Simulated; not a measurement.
**AlIn2N3 (Cmc2_1): G0W0 against the exchange fraction of its start**

Aim: G0W0 for AlIn2N3 (Cmc2_1) as the exact-exchange fraction of the start is raised.

Program: an electronic-structure code. Level of theory: G0W0 on a series of starts, plane waves, PAW. Results are calculated unless marked as measured.

Most raw output is cut from this account.

## (1) Set-up

The structure is orthorhombic, space group Cmc2_1 (No. 36). Conventional cell: a = 10.296 Å, b = 5.926 Å, c = 5.500 Å, α = 90.00°, β = 90.00°, γ = 90.00°. Nearest to Al lie 4 N at 1.90 to 1.92 Å. Nearest to In lie 4 N at 2.18 to 2.20 Å. N has 1 Al at 1.90 Å and 3 In at 2.18 to 2.20 Å nearest. Nearest to N lie 2 Al at 1.91 to 1.92 Å and 2 In at 2.19 Å. Farther neighbours and most contacts between anions are not listed.

As a file:

```cif
data_structure
_symmetry_space_group_name_H-M 'P 1'
_symmetry_Int_Tables_number 1
_cell_length_a 5.9398
_cell_length_b 5.9398
_cell_length_c 5.5000
_cell_angle_alpha 90.000
_cell_angle_beta 90.000
_cell_angle_gamma 59.843
_cell_volume 167.79
loop_
_atom_site_label
_atom_site_type_symbol
_atom_site_fract_x
_atom_site_fract_y
_atom_site_fract_z
_atom_site_occupancy
Al1 Al 0.34124 0.65876 0.98922 1
Al2 Al 0.65876 0.34124 0.48922 1
In3 In 0.98830 0.33541 0.98712 1
In4 In 0.66459 0.01171 0.98712 1
In5 In 0.01171 0.66459 0.48712 1
In6 In 0.33541 0.98830 0.48712 1
N7 N 0.96886 0.33296 0.38564 1
N8 N 0.66704 0.03114 0.38564 1
N9 N 0.03114 0.66704 0.88564 1
N10 N 0.33296 0.96886 0.88564 1
N11 N 0.36864 0.63136 0.33727 1
N12 N 0.63136 0.36864 0.83727 1
```

The cell and positions are those that the Materials Project relaxed with its own functionals (PBE, PBE+U or r2SCAN), kept fixed.

## (2) Start PBE

Now the one-shot GW correction: screening in the RPA, then the self-energy of the levels asked for. This step takes PAW set soft_1 files.

This step: G0W0 on PBE, plane waves, PAW; PAW set soft_1.

The input, input.yaml:

```yaml
crystal:
  lattice:
    - [5.1481021059, -2.9628729689, 0.0]
    - [5.1481021059, 2.9628729689, 0.0]
    - [0.0, 0.0, 5.500038]
  atoms:
    - { symbol: Al, position: [0.341243, 0.658757, 0.989218] }
    - { symbol: Al, position: [0.658757, 0.341243, 0.489218] }
    - { symbol: In, position: [0.988295, 0.335413, 0.987121] }
    - { symbol: In, position: [0.664587, 0.011705, 0.987121] }
    - { symbol: In, position: [0.011705, 0.664587, 0.487121] }
    - { symbol: In, position: [0.335413, 0.988295, 0.487121] }
    - { symbol: "N", position: [0.968855, 0.332959, 0.385637] }
    - { symbol: "N", position: [0.667041, 0.031145, 0.385637] }
    - { symbol: "N", position: [0.031145, 0.667041, 0.885637] }
    - { symbol: "N", position: [0.332959, 0.968855, 0.885637] }
    - { symbol: "N", position: [0.368643, 0.631357, 0.337266] }
    - { symbol: "N", position: [0.631357, 0.368643, 0.837266] }
kpoints:
  mp_grid: { grid: [3, 3, 2] }
hamiltonian:
  xc: pbe
  pseudopotentials: { kind: paw, paw: { folder: soft_1 } }
scf:
  occupations: { method: fixed }
gw:
  n_empty_bands: 699
  ecut_chi: 150.0
  qp_bands: [v4, c4]
  qp_kpoints: band_edges
  screening: { model: contour_deformation }
```

Run with:

```bash
$ dft run input.yaml --threads 2 --pin off --max-ram 92160MiB --backend cuda --events-out ev --progress --plain --runs-dir out --devices 1 --max-vram 13GiB
```

It took 29 s on 1 × NVIDIA H100 80GB HBM3 (shared by 6 runs) with 2 threads of AMD EPYC 7R13 (Zen 3), shared host; peak memory 2.1 GiB.

This step gave:

| Quantity | Value |
| --- | --- |
| bands summed | 743 |
| RPA ε∞ on this mesh (eigenvalues) | 14.09, 14.47, 14.81 |
| plane waves in the screening matrix | 689 |
| q-points in the mesh | 18 |
| G0W0 gap on the mesh | 1.477 eV |
| k of the valence top | 0, 0, 0 |
| k of the conduction bottom | 0, 0, 0 |
| starting gap on the mesh | 0.8790 eV |
| Z at the valence top | 0.7005 |
| Z at the conduction bottom | 0.7371 |
| least direct G0W0 gap on the computed points | 1.477 eV |

The gap on the mesh goes from 0.88 eV to 1.48 eV, a correction of +0.60 eV. Between the two edge states, bare exchange in place of the xc potential would open the gap by 6.90 eV, and correlation takes back 6.30 eV.

## (3) Start PBE with 5 % screened exact exchange

The share of exact exchange in the start is moved, to follow start and result together. These starts are built on PBE, whatever the semilocal base run was.

This step: G0W0 on PBE with a share 0.05 of screened exact exchange (omega 0.2078 1/A), plane waves, PAW; PAW set soft_1.

Changes to input.yaml since step 2:

```diff
@@ -21,3 +21,6 @@
 hamiltonian:
-  xc: pbe
+  xc:
+    exchange: pbe
+    correlation: pbe
+    exx: { coeff: 0.05, omega: 0.2078 }
   pseudopotentials: { kind: paw, paw: { folder: soft_1 } }
```

It took 2.1 min on 1 × NVIDIA H100 80GB HBM3 (shared by 6 runs) with 2 threads; peak memory 2.4 GiB; 2.2 min of CPU time.

Numbers from this step:

```yaml
bands_summed: 743
rpa_eps_infinity_on_this_mesh_eigenvalues: 10.53, 10.66, 10.81
plane_waves_in_the_screening_matrix: 689
q_points_in_the_mesh: 18
g0w0_gap_on_the_mesh: 1.628 eV
k_of_the_valence_top: 0, 0, 0
k_of_the_conduction_bottom: 0, 0, 0
starting_gap_on_the_mesh: 1.073 eV
z_at_the_valence_top: 0.7162
z_at_the_conduction_bottom: 0.7534
least_direct_g0w0_gap_on_the_computed_points: 1.628 eV
```

Against the run with 3×3×2 mesh, 699 empty bands, screening to 150 eV, PAW set soft_1 files on PBE, the gap moves by +0.15 eV, while the start moved by +0.19 eV.

## (4) Start PBE with 20 % screened exact exchange

This step: G0W0 on PBE with a share 0.2 of screened exact exchange (omega 0.2078 1/A), plane waves, PAW; PAW set soft_1.

Changes to input.yaml since step 3:

```diff
@@ -24,3 +24,3 @@
     correlation: pbe
-    exx: { coeff: 0.05, omega: 0.2078 }
+    exx: { coeff: 0.2, omega: 0.2078 }
   pseudopotentials: { kind: paw, paw: { folder: soft_1 } }
```

Wall time 2 min (1 × NVIDIA H100 80GB HBM3 (shared by 6 runs) with 2 threads); peak memory 2.4 GiB; 1.9 min of CPU time.

This step gave:

```
bands summed                                 : 743
RPA ε∞ on this mesh (eigenvalues)            : 6.361, 6.380, 6.425
plane waves in the screening matrix          : 689
G0W0 gap on the mesh                         : 2.039 eV
k of the valence top                         : 0, 0, 0
k of the conduction bottom                   : 0, 0, 0
starting gap on the mesh                     : 1.697 eV
least direct G0W0 gap on the computed points : 2.039 eV
```

Against the run with 3×3×2 mesh, 699 empty bands, screening to 150 eV, PAW set soft_1 files on PBE with 5 % screened exact exchange, the gap moves by +0.41 eV, while the start moved by +0.62 eV.

## (5) Start PBE with 35 % screened exact exchange

This step: G0W0 on PBE with a share 0.35 of screened exact exchange (omega 0.2078 1/A), plane waves, PAW; PAW set soft_1.

Changes to input.yaml since step 4:

```diff
@@ -24,3 +24,3 @@
     correlation: pbe
-    exx: { coeff: 0.2, omega: 0.2078 }
+    exx: { coeff: 0.35, omega: 0.2078 }
   pseudopotentials: { kind: paw, paw: { folder: soft_1 } }
```

The job ended after 1.7 min (1 × NVIDIA H100 80GB HBM3 (shared by 6 runs) with 2 threads; peak memory 2.3 GiB; 1.9 min of CPU time).

Numbers from this step:

- bands summed: 743
- RPA ε∞ on this mesh (eigenvalues): 4.905, 4.907, 4.990
- plane waves in the screening matrix: 689
- G0W0 gap on the mesh: 2.392 eV
- k of the valence top: 0, 0, 0
- k of the conduction bottom: 0, 0, 0
- starting gap on the mesh: 2.375 eV
- least direct G0W0 gap on the computed points: 2.392 eV

Against the run with 3×3×2 mesh, 699 empty bands, screening to 150 eV, PAW set soft_1 files on PBE with 20 % screened exact exchange, the gap moves by +0.35 eV, while the start moved by +0.68 eV.

## (6) Start PBE with 40 % screened exact exchange

This step: G0W0 on PBE with a share 0.4 of screened exact exchange (omega 0.2078 1/A), plane waves, PAW; PAW set soft_1.

Changes to input.yaml since step 5:

```diff
@@ -24,3 +24,3 @@
     correlation: pbe
-    exx: { coeff: 0.35, omega: 0.2078 }
+    exx: { coeff: 0.4, omega: 0.2078 }
   pseudopotentials: { kind: paw, paw: { folder: soft_1 } }
```

Run time: 82 s. Hardware: 1 × NVIDIA H100 80GB HBM3 (shared by 6 runs) with 2 threads; peak memory 2.3 GiB.

Numbers from this step:

```
bands summed                                 : 743
RPA ε∞ on this mesh (eigenvalues)            : 4.609, 4.610, 4.693
plane waves in the screening matrix          : 689
G0W0 gap on the mesh                         : 2.502 eV
k of the valence top                         : 0, 0, 0
k of the conduction bottom                   : 0, 0, 0
starting gap on the mesh                     : 2.611 eV
least direct G0W0 gap on the computed points : 2.502 eV
```

Against the run with 3×3×2 mesh, 699 empty bands, screening to 150 eV, PAW set soft_1 files on PBE with 35 % screened exact exchange, the gap moves by +0.11 eV, while the start moved by +0.24 eV.

## (7) Start PBE with 60 % screened exact exchange

This step: G0W0 on PBE with a share 0.6 of screened exact exchange (omega 0.2078 1/A), plane waves, PAW; PAW set soft_1.

Changes to input.yaml since step 6:

```diff
@@ -24,3 +24,3 @@
     correlation: pbe
-    exx: { coeff: 0.4, omega: 0.2078 }
+    exx: { coeff: 0.6, omega: 0.2078 }
   pseudopotentials: { kind: paw, paw: { folder: soft_1 } }
```

It took 80 s on 1 × NVIDIA H100 80GB HBM3 (shared by 6 runs) with 2 threads; peak memory 2.3 GiB.

Numbers from this step:

```
bands summed                                 : 743
RPA ε∞ on this mesh (eigenvalues)            : 3.813, 3.815, 3.888
plane waves in the screening matrix          : 689
G0W0 gap on the mesh                         : 2.914 eV
k of the valence top                         : 0, 0, 0
k of the conduction bottom                   : 0, 0, 0
starting gap on the mesh                     : 3.603 eV
least direct G0W0 gap on the computed points : 2.914 eV
```

Against the run with 3×3×2 mesh, 699 empty bands, screening to 150 eV, PAW set soft_1 files on PBE with 40 % screened exact exchange, the gap moves by +0.41 eV, while the start moved by +0.99 eV.

## (8) The series

All with 3×3×2 mesh, 699 empty bands, screening to 150 eV, PAW set soft_1 files. The hybrids mix exact exchange into PBE, at short range alone; the row at zero is PBE. Times are wall times on 1 × NVIDIA H100 80GB HBM3 (shared by 6 runs) with 2 threads of AMD EPYC 7R13 (Zen 3), shared host, good to a factor of about two.

```csv
exact-exchange fraction,starting gap (eV),G0W0 gap (eV),shift (eV),mean RPA ε∞,time
0,0.88,1.48,+0.60,14.46,29 s
0.05,1.07,1.63,+0.56,10.67,2.1 min
0.2,1.70,2.04,+0.34,6.39,2 min
0.35,2.37,2.39,+0.02,4.93,1.7 min
0.4,2.61,2.50,−0.11,4.64,82 s
0.6,3.60,2.91,−0.69,3.84,80 s
```

How the two edges are built up, in eV (the quasiparticle level is the starting level plus Σx plus Σc less Vxc):

```csv
run,edge,start,Σx,Σc,Vxc,Z,QP
PBE,valence top,8.63,-21.93,2.96,-18.58,0.70,8.24
PBE,conduction bottom,9.51,-11.19,-3.34,-14.74,0.74,9.72
PBE with 60 % screened exact exchange,valence top,6.67,-21.92,2.35,-20.31,0.81,7.41
PBE with 60 % screened exact exchange,conduction bottom,10.28,-9.71,-3.34,-13.10,0.85,10.32
```

For a hybrid start, Vxc holds its share of exact exchange.

## (9) Results

```yaml
pbe: start 0.88 eV, G0W0 1.48 eV
pbe_with_5_screened_exact_exchange: start 1.07 eV, G0W0 1.63 eV
pbe_with_20_screened_exact_exchange: start 1.70 eV, G0W0 2.04 eV
pbe_with_35_screened_exact_exchange: start 2.37 eV, G0W0 2.39 eV
pbe_with_40_screened_exact_exchange: start 2.61 eV, G0W0 2.50 eV
pbe_with_60_screened_exact_exchange: start 3.60 eV, G0W0 2.91 eV
known_limits: not at the basis limit; no spin-orbit coupling; coarse k mesh
```

What this shows: From 0 to 0.6 the starting gap changes by +2.72 eV and the G0W0 gap by +1.44 eV, while the mean ε∞ goes from 14.46 to 3.84. The correction changes sign near 0.36, where start and G0W0 agree at about 2.41 eV. Bands and cutoff are finite, so the gap is not at the basis limit. The miss can reach some tenths of an eV and take either sign; the mesh is an error of its own. The 3×3×2 mesh is coarse for this cell (its supercell is 11 Å along the shortest edge). The RPA ε∞ on it, from the PBE start, is 14.09, 14.47 and 14.81; such meshes misread the long-range screening, most where the gap is narrow. The many-body steps are scalar-relativistic: spin-orbit coupling is not in them.

[Paths, hosts, dates, memory and timing lines, banners, echoed tables and standing remarks are left out of the program output.]

[Logs are printed without paths, hosts, clocks, repeated set-up lines and the standing remarks that a program may print on its own settings, such as how far it seeks lower states.]

[Runs of the session that timed out or met a known fault of the program may be left out.]

[Cells called generated may have been cut or substituted from an entry of the Crystallography Open Database or the Materials Project.]

[Hosts, paths, dates, database ids (printed as entryN), source tags and the programs' standing remarks are cut or masked in the printed files.]
